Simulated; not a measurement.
# Al_C in C (Fd-3m), charge +1, part 2 of 2

How does the lattice of C (Fd-3m) respond to Al_C at charge +1, and which states lie at the filling edge? The model is a cell of 128 host atoms with 1 C taken out and 1 Al put in.

Plane-wave PAW DFT, PBEsol; relaxation and single points of a defect supercell at fixed charge in a uniform background.

So far: Set-up; Relaxing the atoms, PBEsol.

## 3. Single point

Level of this step: plane-wave PAW DFT, PBEsol; single point of a charged defect supercell on the structure relaxed with PBEsol; PAW set soft_1.

Defect states can disperse in a cell of this size, so the energy is taken again at a 2×2×2 shifted mesh, on the relaxed structure. This run also reports how far each state near the gap is spread, and the spin density at the nuclei.

The sampling is now a 2×2×2 shifted mesh.

qp1_M2.point/input.yaml reads:

```yaml
crystal:
  checkpoint: "../qp1_M2.relax.run"
  host: checkpoint
total_charge: 1
basis:
  ecutwfc: 420
  xc_grid: 2
hamiltonian:
  xc: pbesol
  pseudopotentials: { kind: paw, paw: { folder: soft_1 }, xc_functional: pbe }
kpoints:
  mp_grid: { grid: [2, 2, 2], shift: [0.5, 0.5, 0.5] }
magnetization:
  spin_polarized: true
  initial_magnetization: 2
  spin_locking: { lock_magnetization: hard }
scf:
  occupations: { method: fermi_dirac, width: 0.01 }
  max_iter: 80
output:
  forces: true
  eigenvalues: true
  charged_corrections:
    epsilon: 5.87
    static_epsilon: 5.87
    defect_position: [0.5, 0.5, 0.5]
  eigenstates: { localisation: true }
  populations: true
  efg: {}
checkpoint:
  read: "../qp1_M2.relax.run"
  write: "../qp1_M2.point.run"
  compress: false
  write_wavefunctions: false
  write_every: 100000
```

The run is started by

```console
$ dft run input.yaml --threads 4 --pin off --max-ram 7536MiB --backend cpu --events-out ev --progress --plain --runs-dir out
```

Numbers of over 12 decimals in the logs are rounded to 6 here.

What it wrote:

```text
[...]
crystal.checkpoint: the structure is that of <dir>, a `relax` run, at its step 7: its result, under pbesol at a charge of 1 e; 128 atoms read, 0 with a starting moment; crystal.structure_sha256 for this input is
[...]
Crystal: 128 atoms, lattice volume = 718.100 Å³
Basis set: ecut = 420 eV, 14163 PW (Γ), exchange–correlation on 144×144×144 points (8 copies of the dense FFT grid, shifted against one another)
Bands: 384, of which v1, the nominal top of the filled ones, is band 255 counted from 1 (254 counted from 0)
Symmetry: 1 space group operations
[...]
k-points: 4 of 8 (time reversal used)
[...]
Starting moments: Σ|m| = 2 μB on 128 of 128 sites; this step starts from the density that it was given
[...]
iter 1 solved again at ethr=8.95e-5 eV; its pass at ethr=3.10e-3 eV (dr2=4.56e-1 eV) is discarded
[...]
SCF iter   8: F=-31857.143988 eV  HF=-31857.143988 eV  |F-HF|=2.41e-9  |Δ(HF+E_count)|=   4.41e-9  Δρ=4.41e-7 (↑3.29e-7 ↓4.41e-7)  dr2=3.86e-9  dr2_m=2.95e-10  M=2.000 μB ∫|m|=2.035 μB  ethr=8.07e-12  ⟨swp⟩=3.0  Hψ=5881  notcnv=0
SCF 1 converged in 8 iterations: F = -31857.143988 eV  dr2 = 3.86e-9
[...]
SCF converged after 8 iterations
Stability checked in part: among states of this total moment the steps that led to this state did not find it unstable. No probe was made; neither looks for a lower state of another moment (fixed_total_moment; see scf.lower_state_search)
Magnetization: 2.0000 μB (256.0000 up, 254.0000 down)
Absolute magnetization: 2.0357 μB (∫|ρ↑−ρ↓|, with the PAW one-centre terms)
[...]
Per-site moments (μB) at R_I (Å): [(0.000769936, 0.634246), (0.00229131, 0.634263), (0.000707573, 0.633744), [... 125 left out ...]
Free energy (F): -31857.143988 eV
[...]
Internal energy: -31857.143983 eV  (E = F + TS)
E sigma→0 (E₀):  -31857.143986 eV
Entropy (-TS):   -0.000005 eV (-0.000 meV/atom)
Fermi energy:    13.667489 (↑ 15.821361, ↓ 13.494825) eV
[...]
--- Forces (eV/Å), atoms counted from 1 ---
  atom   1  C      0.02080368     0.01920491     0.01974280
  atom   2  C     -0.01701251    -0.01595556    -0.01729133
  [... 51 atoms left out ...]
  atom  54  C      0.15468285     0.32714829     0.33532958
  atom  55  C      0.00960640    -0.18558400    -0.13470652
  [... 5 atoms left out ...]
  atom  61  C      0.00897566    -0.13396973    -0.18560499
  [... 16 atoms left out ...]
  atom  78  C      0.33101608     0.14944124     0.32670961
  atom  79  C     -0.18383028     0.00804122    -0.13429579
  [... 4 atoms left out ...]
  atom  84  C      0.33903449     0.32600508     0.15197725
  atom  85  Al    -0.51951849    -0.48800048    -0.51399549
  atom  86  C      0.82109064     0.80963523     0.82205267
  [... 4 atoms left out ...]
  atom  91  C     -0.18522725    -0.13442658     0.00887351
  [... 23 atoms left out ...]
  atom 115  C     -0.13372852    -0.18341610     0.00968689
  [... 13 atoms left out ...]
  max |Σ_I F_I| component: 1.67e-5 eV/Å
--- PAW observables at the nuclei: V_zz in 10²¹ V/m², potentials from the cell's mean, atoms counted from 1 ---
  [... 106 lines on atoms farther from the defect left out ...]
  atom  54  C  V_zz =    -2.835475   η = 0.0602   by run symmetry: allowed
            electrostatic potential = -420.570076 V   contact ρ = 860.104230 e/Å³   contact ρ_s (e/Å³): all electrons +0.059231, valence +0.244352
  atom  55  C  V_zz =    +0.182988   η = 0.0541   by run symmetry: allowed
[...]
atom  61  C  V_zz =    +0.180903   η = 0.0563   by run symmetry: allowed
[...]
atom  78  C  V_zz =    -2.823886   η = 0.0591   by run symmetry: allowed
[...]
atom  79  C  V_zz =    +0.183393   η = 0.0413   by run symmetry: allowed
[...]
atom  84  C  V_zz =    -2.833460   η = 0.0601   by run symmetry: allowed
[...]
atom  85  Al V_zz =    -1.930256   η = 0.0308   by run symmetry: allowed
[...]
atom  86  C  V_zz =    -3.338225   η = 0.0019   by run symmetry: allowed
[...]
atom  91  C  V_zz =    +0.181018   η = 0.0553   by run symmetry: allowed
[...]
atom 115  C  V_zz =    +0.183328   η = 0.0505   by run symmetry: allowed
[...]
--- Charged-cell corrections in eV (Makov–Payne, q = +1.000 e, ε = 5.870) ---
[...]
E_corr1          = +0.395605  (monopole, q²α_M/2εL)
[...]
--- Band table (eV; the first three rows and the last of 8) ---
[...]
[... further k-points left out ...]
--- Löwdin populations: 128 sites ---
  site symbol       q [e]    m [muB]
     0      C      3.9818     0.0009
     1      C      3.9807     0.0037
  [... 51 atoms left out ...]
    53      C      4.2700     0.2275
    54      C      3.9708     0.0173
  [... 5 atoms left out ...]
    60      C      3.9709     0.0173
  [... 16 atoms left out ...]
    77      C      4.2693     0.2280
    78      C      3.9709     0.0173
  [... 4 atoms left out ...]
    83      C      4.2698     0.2276
    84     Al      1.8398     0.0958
    85      C      4.3082     0.1701
  [... 4 atoms left out ...]
    90      C      3.9710     0.0173
  [... 23 atoms left out ...]
   114      C      3.9708     0.0172
  [... 13 atoms left out ...]
  spilling = 0.003286 (of n_electrons = 510.000000)
```

Wall time 5 min (4 threads of Arm Neoverse V1, shared host); peak memory 5.5 GiB.

Under PBEsol at a 2×2×2 shifted mesh the largest force component on this structure is 0.82 eV/Å, so it isn't at rest in these settings.

States next to the filling edge at the first k-point, on the run's own zero (eigenstates.tsv). The participation number counts the atoms that a state is spread over, of 128; bands count from 0.

| spin | band | energy (eV) | occupation | participation | largest share on | share |
| --- | --- | --- | --- | --- | --- | --- |
| down | 248 | 12.253 | 1.00 | 108.0 | C40 | 0.02 |
| down | 249 | 12.253 | 1.00 | 108.0 | C10 | 0.02 |
| down | 250 | 12.601 | 1.00 | 87.4 | C86 | 0.05 |
| down | 251 | 13.036 | 1.00 | 73.7 | C84 | 0.05 |
| down | 252 | 13.036 | 1.00 | 73.8 | C78 | 0.07 |
| down | 253 | 13.402 | 1.00 | 14.5 | C86 | 0.22 |
| down | 254 | 13.988 | 0.00 | 19.0 | C54 | 0.16 |
| down | 255 | 13.989 | 0.00 | 18.9 | C78 | 0.18 |
| down | 256 | 18.115 | 0.00 | 112.8 | C52 | 0.02 |
| down | 257 | 18.116 | 0.00 | 112.9 | C77 | 0.02 |
| down | 258 | 18.152 | 0.00 | 119.2 | C44 | 0.01 |
| up | 250 | 12.532 | 1.00 | 68.3 | C86 | 0.08 |
| up | 251 | 12.912 | 1.00 | 52.5 | C54 | 0.09 |
| up | 252 | 12.912 | 1.00 | 52.5 | C78 | 0.10 |
| up | 253 | 13.172 | 1.00 | 22.2 | C86 | 0.17 |
| up | 254 | 13.736 | 1.00 | 33.0 | C54 | 0.11 |
| up | 255 | 13.737 | 1.00 | 33.0 | C78 | 0.13 |
| up | 256 | 18.096 | 0.00 | 112.3 | C52 | 0.02 |
| up | 257 | 18.097 | 0.00 | 112.4 | C77 | 0.02 |
| up | 258 | 18.128 | 0.00 | 118.9 | C44 | 0.01 |
| up | 259 | 18.149 | 0.00 | 119.9 | C117 | 0.01 |
| up | 260 | 18.149 | 0.00 | 119.9 | C93 | 0.01 |

Under PBEsol at the first k-point of a 2×2×2 shifted mesh, the highest filled state is spin up, spread over 33 of 128 atoms, and the lowest empty one, 0.25 eV above it, is spin down, spread over 19 of 128 atoms.

Valence electrons by atom (Löwdin), nearest atoms first, with the excess over far atoms of the same element, which can also hold differences between inequivalent host sites (the log counts sites from 0):

| atom | distance from the centre (Å) | electrons | excess |
| --- | --- | --- | --- |
| Al85 | 0.01 | 1.840 | - |
| C86 | 1.77 | 4.308 | 0.327 |
| C54 | 1.79 | 4.270 | 0.289 |
| C84 | 1.80 | 4.270 | 0.289 |
| C78 | 1.80 | 4.269 | 0.289 |
| C61 | 2.54 | 3.971 | -0.010 |
| C91 | 2.54 | 3.971 | -0.010 |
| C55 | 2.54 | 3.971 | -0.010 |

The largest moments in the atoms' spheres: C78 0.10, C84 0.10, C54 0.10, C86 0.08, Al85 0.04, C102 0.02 μB.

Isotropic hyperfine couplings from the contact spin densities (Fermi contact term with core polarisation, no dipolar part), the largest:

| atom | isotope | distance from the centre (Å) | contact spin density (e/Å³) | A (MHz) |
| --- | --- | --- | --- | --- |
| Al85 | 27Al | 0.01 | -0.204 | -17.6 |
| C78 | 13C | 1.80 | 0.0600 | 5.0 |
| C84 | 13C | 1.80 | 0.0593 | 4.9 |
| C54 | 13C | 1.79 | 0.0592 | 4.9 |
| C86 | 13C | 1.77 | 0.0496 | 4.1 |
| C70 | 13C | 3.91 | 0.0417 | 3.5 |
| C82 | 13C | 3.90 | 0.0415 | 3.5 |
| C22 | 13C | 3.90 | 0.0415 | 3.5 |
| C72 | 13C | 3.91 | 0.0387 | 3.2 |
| C102 | 13C | 3.91 | 0.0387 | 3.2 |

From the caveats of place-levels on the PBEsol run of this state at a 2×2×2 shifted mesh, each cut to its opening words:

- charge +1 (2 μB): it parts from the run at its places by a charge that spreads by about 1.5 Å along one vector (1.4 Å or more is wide), by its potential at epsilon 5.87, taken [...]
- charge +1 (2 μB): its moments are held at its close (magnetization.spin_locking), by a field of 0.069 eV a Bohr magneton, and its energy and levels are of the state that this [...]

## 4. Results

- charge: +1
- total moment: 2.00 μB, locked in the input
- energy gained in the first finished relaxation of this state as set up: 14.43 eV, from the randomly displaced start
- largest displacement from the ideal sites: 0.26 Å
- neighbours of Al85: C 1.76, C 1.80, C 1.80, C 1.80, C 2.54, C 2.54, C 2.54, C 2.54, C 2.54, C 2.54, C 2.55, C 2.55, C 2.55, C 2.56 Å
- move of Al85 off its site: 0.01 Å
- highest filled state at the first k-point: spin up, spread over 33 of 128 atoms
- lowest empty state at the first k-point: 0.25 eV above it, spin down, spread over 19 of 128 atoms

**Reading.** At charge +1 the cell relaxes by 14.43 eV from its start (a figure that depends in part on that start) in its first finished relaxation; after the last one (PBEsol) atoms stand up to 0.26 Å from the ideal sites; at the first k-point the highest filled state is spread over 33 of 128 atoms and the lowest empty one lies 0.25 eV above it. place-levels (PBEsol) holds charge +1 at 0 μB (lowest) and 2 μB (0.00 eV over the lowest), and puts (+1/0) at -0.04 eV (with band filling) above the valence top, with a gap of 4.02 eV. The energy fell by 14.430 eV from the randomly displaced start; against the sites as typed, C54 ends farthest off, by 0.26 Å, once the mean shift is taken out. Under PBEsol the spin or a carrier reads as spread out; as far as it is, those hyperfine couplings shrink as the cell grows and aren't those of a centre alone. Limits: PBEsol makes the gap too small and tends to spread out bound carriers; force components of up to 0.82 eV/Å remain in a run at the final settings.

[Logs are printed without paths, hosts, clocks, repeated set-up lines and the standing remarks that a program may print on its own settings, such as how far it seeks lower states.]

[Hosts, paths, dates, database ids (printed as entryN), source tags and the programs' standing remarks are cut or masked in the printed files.]

[A defect's name tells the site on which it was built; relaxed atoms can leave that site.]

[For some hosts the program warned that the k-mesh of the response run may be too coarse for force constants and the static dielectric constant; such warnings are not shown here.]
